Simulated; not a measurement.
# Optical response of a layer of CaH2O2 (model structure), part 2 of 2

A sheet has no bulk dielectric constant, so the results for CaH2O2 (model structure) are given per area. The cell was made here by substitution or stacking, whether or not such a phase is known.

DFT, PBE, plane-wave PAW, default files, scalar-relativistic, independent-particle optical response without local fields.

So far: Starting point; Relaxation.

## 3. Ground state and bands

First the ground state: is it a metal or has it a gap?

This step: DFT, PBE, plane-wave PAW, default files, scalar-relativistic, ground state.

The cell differs from the one that the last finished run ended in (c 32.489 → 19.200 Å).

File input.yaml:

```yaml
crystal:
  lattice:
    - [3.6306187688, -0.0066456297, 0.0]
    - [1.8215952507, 3.1405775824, 0.0]
    - [0.0, 0.0, 19.2]
  atoms:
    - { symbol: Ca, position: [0.2963369634, 0.3618172486, 0.5] }
    - { symbol: O, position: [-0.0369769352, 0.0285065926, 0.559017004] }
    - { symbol: O, position: [0.6296476194, 0.6951311472, 0.440982996] }
    - { symbol: H, position: [0.9630198058, 0.0284861354, 0.6093674806] }
    - { symbol: H, position: [0.6296680766, 0.6951344062, 0.3906325194] }
kpoints:
  mp_grid: { grid: [8, 8, 1] }
  band_path:
    path:
      - [0.0, 0.0, 0.0]
      - [0.33330083, -0.33330083, 0.0]
      - [0.66669917, 0.33330083, 0.0]
      - [0.5, 0.5, 0.0]
      - [0.0, 0.0, 0.0]
    npoints: 15
scf:
  occupations: { method: fermi_dirac, width: 0.05 }
  n_extra_bands: 9
hamiltonian:
  xc: pbe
  pseudopotentials: { kind: paw }
output:
  forces: true
  stress: true
  populations: true
  write_bands: true
```

Started as:

```sh
$ dft run input.yaml --threads 4 --pin off --max-ram 8192MiB --backend cpu --events-out ev --progress --plain --runs-dir out
```

Numbers of over 12 decimals in the logs are rounded to 6 here.

The log of the run:

```text
Warning: the atoms were moved onto the symmetric positions of the space group found under crystal.symmetry.tolerance 1.0e-5 (fractional; no operation is sought that the atoms, as they stand in a round, miss by more than twice it, and no atom is moved by as much as it), and the run uses the moved positions. Before a round's move an operation carried an atom to 3.51e-5 Å from where it should land, the largest such dist [...]
[...]
Crystal: 5 atoms, lattice volume = 219.155 Å³
Basis set: ecut = 420 eV, 4205 PW (Γ), exchange–correlation on 50×50×270 points (8 copies of the dense FFT grid, shifted against one another)
Bands: 21, of which v1, the nominal top of the filled ones, is band 12 counted from 1 (11 counted from 0)
Symmetry: 4 space group operations
[...]
k-points: 21 of 64
[...]
SCF iter   1: F=—  HF=-2987.860664 eV  |F-HF|=—  |Δ(HF+E_count)|=         —  Δρ=1.33e-3  dr2=3.90e-3  ethr=1.77e-3  ⟨swp⟩=10.0  Hψ=3262  notcnv=0  defer=5
[...]
SCF iter   7: F=-2987.861268 eV  HF=-2987.861268 eV  |F-HF|=8.33e-9  |Δ(HF+E_count)|=   6.70e-8  Δρ=2.41e-6  dr2=1.39e-8  ethr=4.17e-10  ⟨swp⟩=11.6  Hψ=2512  notcnv=0
SCF 1 converged in 7 iterations: F = -2987.861268 eV  dr2 = 1.39e-8
[...]
NSCF: frozen V_eff on 61 k-points
SCF converged after 7 iterations
Free energy (F): -2987.861268 eV
[...]
Internal energy: -2987.861268 eV  (E = F + TS)
E sigma→0 (E₀):  -2987.861268 eV
Fermi energy:    -1.130723 eV
[...]
--- Forces (eV/Å), atoms counted from 1 ---
  atom   1  Ca     0.00000000     0.00000000     0.00000000
  atom   2  O     -0.00005335    -0.00003066     0.00087983
  atom   3  O      0.00005335     0.00003066    -0.00087983
  atom   4  H      0.00001101     0.00000633    -0.00191964
  atom   5  H     -0.00001101    -0.00000633     0.00191964
  max |Σ_I F_I| component: 0.00e0 eV/Å
--- Stress (GPa, compression-positive) ---
        0.001778      -0.001445      -0.000055
       -0.001445       0.003461      -0.000032
       -0.000055      -0.000032      -0.004951
  P = ⅓ Tr σ = 0.0001 GPa (0.001 kbar)
--- Band table (eV; the first three rows and the last of 21) ---
  k-point 0: bands = [... 8 lower, -3.9622, -3.9618, -3.0233, -3.0229, 0.6926, 1.0718, 2.0799, 2.9434, ... 5 higher]
  k-point 1: bands = [... 8 lower, -3.9227, -3.9120, -3.2882, -3.0845, 0.9912, 1.2700, 2.3293, 3.1597, ... 5 higher]
  k-point 2: bands = [... 8 lower, -3.8783, -3.8272, -3.7949, -3.2274, 1.7503, 1.8826, 3.0536, 3.8184, ... 5 higher]
  k-point 20: bands = [... 8 lower, -4.5015, -3.8147, -3.6833, -3.4280, 3.5701, 3.9986, 4.0228, 4.4290, ... 5 higher]
--- Löwdin populations: 5 sites ---
  site symbol       q [e]
     0     Ca      8.2926
     1      O      7.0573
     2      O      7.0573
     3      H      0.6234
     4      H      0.6234
  spilling = 0.014414 (of n_electrons = 24.000000)
```

Wall time 2.1 s (4 threads of Intel Xeon 6975P-C (Granite Rapids), shared host); peak memory 0.58 GiB.

Reading the cycles: dr2 is the Hartree energy of the density residual (eV), the measure of convergence; HF is the Harris–Foulkes estimate of the energy, which meets the free energy F at convergence.

This step gave:

* free energy: -2987.8613 eV
* Fermi energy: -1.131 eV
* gap by band count: 3.715 eV
* electrons: 24
* symmetry operations: 4
* gap on the k-mesh: 3.715 eV
* gap on the path: 3.715 eV
* least direct gap on the path: 3.715 eV

There is a gap, 3.72 eV on the path, so no carriers' term is needed.

Electronic bands along the path, in eV, zero at the Fermi level; v1 is the highest filled band, c1 the lowest empty one:

| point | v4 | v3 | v2 | v1 | c1 | c2 | c3 | c4 |
| --- | --- | --- | --- | --- | --- | --- | --- | --- |
| Γ | -2.83 | -2.83 | -1.89 | -1.89 | 1.82 | 2.20 | 3.21 | 4.07 |
| 0.47 of the way | -2.80 | -2.68 | -2.65 | -2.17 | 3.03 | 3.15 | 4.34 | 5.10 |
| X | -3.06 | -2.92 | -2.92 | -2.27 | 5.43 | 5.54 | 5.54 | 6.37 |
| 0.53 of the way | -3.37 | -2.69 | -2.54 | -2.30 | 4.71 | 5.13 | 5.16 | 5.56 |
| A1 | -3.06 | -2.92 | -2.92 | -2.27 | 5.43 | 5.54 | 5.54 | 6.37 |
| 0.47 of the way | -3.25 | -2.88 | -2.57 | -2.35 | 5.05 | 5.32 | 5.36 | 5.77 |
| Y | -3.37 | -2.68 | -2.55 | -2.30 | 4.70 | 5.13 | 5.15 | 5.56 |
| 0.47 of the way | -2.80 | -2.68 | -2.68 | -2.12 | 3.01 | 3.13 | 4.31 | 5.06 |
| Γ | -2.83 | -2.83 | -1.89 | -1.89 | 1.82 | 2.20 | 3.21 | 4.07 |

## 4. Spectrum

The spectrum is a sum over vertical transitions between filled and empty bands at the fixed density, so many empty bands are needed.

This step: DFT, PBE, plane-wave PAW, default files, scalar-relativistic, independent-particle optical response without local fields.

input.yaml, the sections that differ from step 3:

```yaml
kpoints:
  mp_grid: { grid: [8, 8, 1] }
scf:
  occupations: { method: fixed }
output:
  optics:
    e_range: [0, 20]
    de: 0.05
    sigma: 0.15
    nscf_kmesh: { grid: [12, 12, 1] }
    bands: { spectra_wanted_up_to: 20 }
# crystal, hamiltonian: as in step 3
```

The log of the run:

```text
[...]
Crystal: 5 atoms, lattice volume = 219.155 Å³
Basis set: ecut = 420 eV, 4205 PW (Γ)
Bands: 17, of which v1, the nominal top of the filled ones, is band 12 counted from 1 (11 counted from 0)
Symmetry: 4 space group operations
[...]
k-points: 21 of 64
[...]
SCF iter   1: F=—  HF=-2987.861298 eV  |F-HF|=—  |Δ(HF+E_count)|=         —  Δρ=1.30e-3  dr2=3.74e-3  ethr=1.77e-3  ⟨swp⟩=5.7  Hψ=1828  notcnv=0  defer=53
[...]
SCF iter   9: F=-2987.861481 eV  HF=-2987.861481 eV  |F-HF|=6.37e-12  |Δ(HF+E_count)|=  5.91e-12  Δρ=5.33e-8  dr2=2.63e-12  ethr=1.00e-12  ⟨swp⟩=10.0  Hψ=2181  notcnv=0
SCF 1 converged in 9 iterations: F = -2987.861481 eV  dr2 = 2.63e-12
[...]
output.optics: what the bands over the 79 summed would add to eps1, eps2 and the energy-loss function is held between a lower and an upper bound (6 Lanczos steps). eps1, eps2 and their loss function (loss_summed_bands) are given on every row as the summed bands alone make them. Along an axis, on a row where the two bounds hold the loss function to about 1 % of the greater of itself and 0.5 % of |1/eps|, its cell (loss_completed) is given, with the completed eps1 and eps2 that it is formed of (a cell that is left empty reads nan in the table and null in the record). The two bounds hold it so along every axis on all 401 rows up to 20.000 eV. [rest of the remark cut]
SCF converged after 9 iterations
Free energy (F): -2987.861481 eV
[...]
Internal energy: -2987.861481 eV  (E = F + TS)
E sigma→0 (E₀):  -2987.861481 eV
Fermi energy:    -3.022806 eV
[...]
--- Band table (eV; the first three rows and the last of 21) ---
  k-point 0: bands = [... 8 lower, -3.9622, -3.9617, -3.0232, -3.0228, 0.6926, 1.0722, 2.0180, 2.9095, ... 1 higher]
  k-point 1: bands = [... 8 lower, -3.9226, -3.9119, -3.2882, -3.0844, 0.9910, 1.2703, 2.2669, 3.1264, ... 1 higher]
  k-point 2: bands = [... 8 lower, -3.8782, -3.8271, -3.7948, -3.2274, 1.7500, 1.8831, 2.9909, 3.7875, ... 1 higher]
  k-point 20: bands = [... 8 lower, -4.5014, -3.8146, -3.6832, -3.4280, 3.5702, 3.9993, 4.0235, 4.4291, ... 1 higher]
```

Elapsed: 15 s, on 4 threads; peak memory 1.3 GiB.

Read-outs, printed or worked out from the files:

| Quantity | Value |
| --- | --- |
| static polarisability along x | 0.6842 Å |
| onset (0.5 % absorbance, or the direct gap if higher) | 3.728 eV |
| strongest absorbance peak | 10.30 eV |
| peak absorbance | 9.710 % |
| least direct gap on the mesh | 3.715 eV |
| bands summed | 79 |
| spectra valid up to | 24.88 eV |
| program's estimate of the k-sum error in Im epsilon | 0.07 % |
| electrons in the f-sum | 14.11 |

The absorbance of the free sheet, E ∥ x or y by photon energy; read off at these points:

| photon energy (eV) | absorbance of the free sheet, E ∥ x or y (%) |
| --- | --- |
| 3.00 | 0 |
| 3.50 | 0.0190 |
| 4.00 | 0.816 |
| 4.50 | 0.608 |
| 5.00 | 0.708 |
| 5.50 | 0.974 |
| 6.00 | 0.857 |
| 6.50 | 1.20 |
| 7.00 | 3.00 |
| 7.50 | 4.59 |
| 8.00 | 5.18 |
| 8.50 | 3.76 |
| 9.00 | 3.41 |
| 9.50 | 5.15 |
| 10.00 | 6.80 |
| 10.30 | 9.71 |
| 10.50 | 9.06 |
| 11.00 | 5.08 |
| 11.50 | 3.80 |
| 11.85 | 4.82 |
| 12.00 | 4.06 |
| 12.50 | 3.02 |
| 13.00 | 3.13 |
| 13.25 | 4.10 |
| 13.50 | 3.56 |
| 14.00 | 4.29 |
| 14.30 | 5.12 |
| 14.50 | 4.00 |
| 15.00 | 3.17 |
| 15.50 | 2.90 |
| 16.00 | 2.98 |
| 16.50 | 2.58 |
| 17.00 | 2.64 |
| 17.50 | 3.25 |
| 18.00 | 2.77 |
| 18.50 | 3.59 |
| 19.00 | 3.67 |
| 19.50 | 3.16 |
| 20.00 | 3.15 |

The Im polarisability per area, E ∥ x or y has structure finer than the step of the table below, so its rows give means over 0.5 eV, whole bins alone (the curve runs from 0 to 20 eV). Peaks (eV: height): 7.25: 1.15, 10.30: 1.64, 14.25: 0.595.

The Im polarisability per area, E ∥ x or y by photon energy; means over each step:

photon energy (eV), Im polarisability per area, E ∥ x or y (Å) and a bar:
```
      3.0       0.00 
      3.5       0.05 #
      4.0       0.30 ######
      4.5       0.22 ####
      5.0       0.24 #####
      5.5       0.28 ######
      6.0       0.23 #####
      6.5       0.30 ######
      7.0       0.74 ###############
      7.5       1.04 #####################
      8.0       1.02 ####################
      8.5       0.73 ##############
      9.0       0.63 #############
      9.5       0.87 #################
     10.0       1.21 ########################
     10.5       1.51 ##############################
     11.0       0.85 #################
     11.5       0.56 ###########
     12.0       0.54 ###########
     12.5       0.38 ########
     13.0       0.40 ########
     13.5       0.43 #########
     14.0       0.51 ##########
     14.5       0.47 #########
     15.0       0.34 #######
     15.5       0.31 ######
     16.0       0.30 ######
     16.5       0.26 #####
     17.0       0.25 #####
     17.5       0.29 ######
     18.0       0.26 #####
     18.5       0.31 ######
     19.0       0.31 ######
     19.5       0.27 #####
```

The Re polarisability per area, E ∥ x or y by photon energy:

photon energy (eV), Re polarisability per area, E ∥ x or y (Å) and a bar from the least value:
```
      0.0       0.68 ####################
      0.5       0.69 ####################
      1.0       0.69 ####################
      1.5       0.71 ####################
      2.0       0.73 ####################
      2.5       0.76 #####################
      3.0       0.81 #####################
      3.5       0.96 ########################
      4.0       0.84 ######################
      4.5       0.78 #####################
      5.0       0.91 #######################
      5.5       0.82 ######################
      6.0       0.88 #######################
      6.5       1.13 ##########################
      7.0       1.38 ##############################
      7.5       0.79 #####################
      8.0       0.51 #################
      8.5       0.34 ##############
      9.0       0.64 ###################
      9.5       0.60 ##################
     10.0       0.79 #####################
     10.5      -0.08 ########
     11.0      -0.61 
     11.5      -0.14 #######
     12.0      -0.29 #####
     12.5      -0.10 ########
     13.0       0.10 ###########
     13.5      -0.04 #########
     14.0       0.07 ##########
     14.5      -0.19 ######
     15.0      -0.10 ########
     15.5      -0.04 #########
     16.0      -0.06 ########
     16.5      -0.01 #########
     17.0       0.02 ##########
     17.5       0.07 ##########
     18.0       0.05 ##########
     18.5       0.07 ##########
     19.0       0.02 ##########
     19.5       0.01 #########
     20.0       0.02 ##########
```

## 5. Static response with local fields

Perturbation theory gives the static response with local fields and the functional's kernel, and it needs no empty bands.

This step: DFT, PBE, plane-wave PAW, default files, scalar-relativistic, static field response by perturbation theory with local fields.

input.yaml, as its differences from that of step 4:

```diff
@@ -11,2 +11,3 @@
     - { symbol: H, position: [0.6296680766, 0.6951344062, 0.3906325194] }
+  periodic: [true, true, false]
 kpoints:
@@ -18,8 +19,2 @@
   pseudopotentials: { kind: paw }
-output:
-  optics:
-    e_range: [0, 20]
-    de: 0.05
-    sigma: 0.15
-    nscf_kmesh: { grid: [12, 12, 1] }
-    bands: { spectra_wanted_up_to: 20 }
+dielectric: {}
```

The log of the run:

```text
[...]
Warning: crystal.symmetry: narrowed to the stabiliser of the run's FFT grids — unitary ops 4 → 1. A dielectric: run reduces its k-points by its symmetry operations and, unless it solves one direction alone, fills in the field directions that it does not solve by them, which is exact only for operations that map its FFT grids onto themselves: under any other, a row that it fills in would bear another direction's share of the grids' error, or an atom's Born charges a like atom's. Excluded: 3 operations. The run can therefore solve more perturbations, solve them on more k-points, or both, and cost more. [rest of the remark cut]
[...]
Crystal: 5 atoms, lattice volume = 367.535 Å³
Basis set: ecut = 420 eV, 7091 PW (Γ), exchange–correlation on 50×50×432 points (8 copies of the dense FFT grid, shifted against one another)
Bands: 17, of which v1, the nominal top of the filled ones, is band 12 counted from 1 (11 counted from 0)
Symmetry: 4 space group operations
k-points: 34 of 64 (irreducible under 1 space group operation, time reversal used)
[...]
SCF iter   1: F=—  HF=-2987.860460 eV  |F-HF|=—  |Δ(HF+E_count)|=         —  Δρ=9.78e-4  dr2=3.63e-3  ethr=1.77e-3  ⟨swp⟩=7.1  Hψ=3112  notcnv=0  defer=114
[...]
SCF iter   9: F=-2987.861279 eV  HF=-2987.861279 eV  |F-HF|=1.46e-11  |Δ(HF+E_count)|=  1.32e-11  Δρ=4.60e-8  dr2=5.80e-12  ethr=1.00e-12  ⟨swp⟩=16.4  Hψ=4090  notcnv=0
SCF 1 converged in 9 iterations: F = -2987.861279 eV  dr2 = 5.80e-12
[...]
DFPT response loops at Γ: preconditioner auto → none (the input reference at scf.mixing.eps_inf says where Resta's filter doesn't serve); β = 0.50; Broyden in place of MSR1
SCF converged after 9 iterations
Free energy (F): -2987.861279 eV
[...]
Internal energy: -2987.861279 eV  (E = F + TS)
E sigma→0 (E₀):  -2987.861279 eV
Fermi energy:    -4.922896 eV
[...]
--- Band table (eV; the first three rows and the last of 34) ---
  k-point 0: bands = [... 8 lower, -5.8623, -5.8619, -4.9233, -4.9229, -1.2047 (-1.2047°), -0.8357 (-0.8357°), 0.2192, 0.2734, ... 1 higher]
  k-point 1: bands = [... 8 lower, -5.8226, -5.8120, -5.1883, -4.9845, -0.9056 (-0.9056°), -0.6367 (-0.6368°), 0.4640, 0.5063, ... 1 higher]
  k-point 2: bands = [... 8 lower, -5.7783, -5.7272, -5.6949, -5.1274, -0.1461 (-0.1461°), -0.0222 (-0.0222°), 1.1834, 1.2085, ... 1 higher]
  k-point 33: bands = [... 8 lower, -6.4014, -5.7146, -5.5832, -5.3280, 1.6702, 2.0990 (2.0991°), 2.1226 (2.1226°), 2.5291, ... 1 higher]
  ° read free of the cell's end (the report's vacuum.weakly_bound_levels)
--- Dielectric response (ions clamped): 3 representative field directions + reference, on 34 of 64 k-points (Σ response iterations 24) ---
  ε∞ (high-frequency dielectric tensor):
        1.254823     0.000007     0.000002
        0.000007     1.254815     0.000001
        0.000002     0.000001     1.100833
  α∞ (the layer's polarisability for a field applied outside it; Å, Gaussian; ε∞ is over the cell's 32.199 Å):
        0.652945     0.000018     0.000006
        0.000018     0.652924     0.000004
        0.000005     0.000003     0.258368
  Born effective charges Z* (e; rows j = field, columns β = displacement):
    site 0:
         2.40652    0.00009    0.00003
         0.00009    2.40642    0.00002
         0.00005    0.00003    0.78217
    site 1:
        -1.50785   -0.00003   -0.00006
        -0.00003   -1.50782   -0.00003
        -0.00004   -0.00002   -0.42864
    site 2:
        -1.50785   -0.00003   -0.00006
        -0.00003   -1.50782   -0.00003
        -0.00004   -0.00002   -0.42864
    site 3:
         0.30459   -0.00002    0.00004
        -0.00002    0.30461    0.00002
         0.00002    0.00001    0.03755
    site 4:
         0.30459   -0.00002    0.00004
        -0.00002    0.30461    0.00002
         0.00002    0.00001    0.03755
  Z* charge neutrality: 1.888e-5 e pre-enforcement
  k-mesh period / interband length: 29.0 Å / 1.07 Å = 27.15 at k = (0.0000, 0.0000, 0.0000), direct gap 3.718 eV — 14 or more, which is no proof of convergence; an axis of the mesh has one division: compare the results on two meshes, or along an axis of vacuum in a longer cell
```

It took 17 s on 4 threads; peak memory 1.2 GiB.

This step gave:

| Quantity | Value |
| --- | --- |
| static polarisability along x | 0.6529 Å |

Polarisability per area with local fields (Å):

```
0.6529 0.0000 0.0000
0.0000 0.6529 0.0000
0.0000 0.0000 0.2584
```

Diagonal elements. Born, by row:

| atom | Z*xx (e) | Z*yy (e) | Z*zz (e) |
| --- | --- | --- | --- |
| Ca1 | 2.407 | 2.406 | 0.782 |
| O2 | -1.508 | -1.508 | -0.429 |
| O3 | -1.508 | -1.508 | -0.429 |
| H4 | 0.305 | 0.305 | 0.038 |
| H5 | 0.305 | 0.305 | 0.038 |

The principal values of the polarisability per area with local fields are 0.2584, 0.6529 and 0.6529 Å.

## 6. Summary of results

```yaml
gap_on_the_path: 3.72 eV
least_direct_gap_on_the_path: 3.72 eV
static_polarisability_along_x: 0.684 Å
onset_0p5_absorbance_or_the_direct_gap_if_higher: 3.73 eV
strongest_absorbance_peak: 10.3 eV
peak_absorbance: 9.71 %
static_polarisability_along_x_static_response_with_local_fields: 0.653 Å
```

**Reading.** At this level (PBE, independent particles) the CaH2O2 sheet has a static in-plane polarisability of 0.68 Å (0.65 Å with local fields) and absorbs 0.0 % of green light at normal incidence. The gap on the path is direct, 3.72 eV. In the base run the highest peak of the absorbance is 9.7 % of normally incident light, at 10.30 eV (E ∥ x, up to 20 eV). With local fields and the functional's kernel the static response is 0.653 against 0.684 for independent particles (-5 %). In the base spectrum excitons and phonon-assisted transitions are missing, and so are local fields; PBE gaps are as a rule too small, which pulls the onset down and the polarisability up. In the base run ε includes the program's bounded estimate of what the bands above those summed add. In the base run the cell is 19.2 Å high, and the in-plane polarisability is (ε − 1) times that height over 4π; a run in another cell uses its own height.

[Logs are printed without paths, hosts, clocks, repeated set-up lines and the standing remarks that a program may print on its own settings, such as how far it seeks lower states.]

[Hosts, paths, dates, database ids (printed as entryN), source tags and the programs' standing remarks are cut or masked in the printed files.]
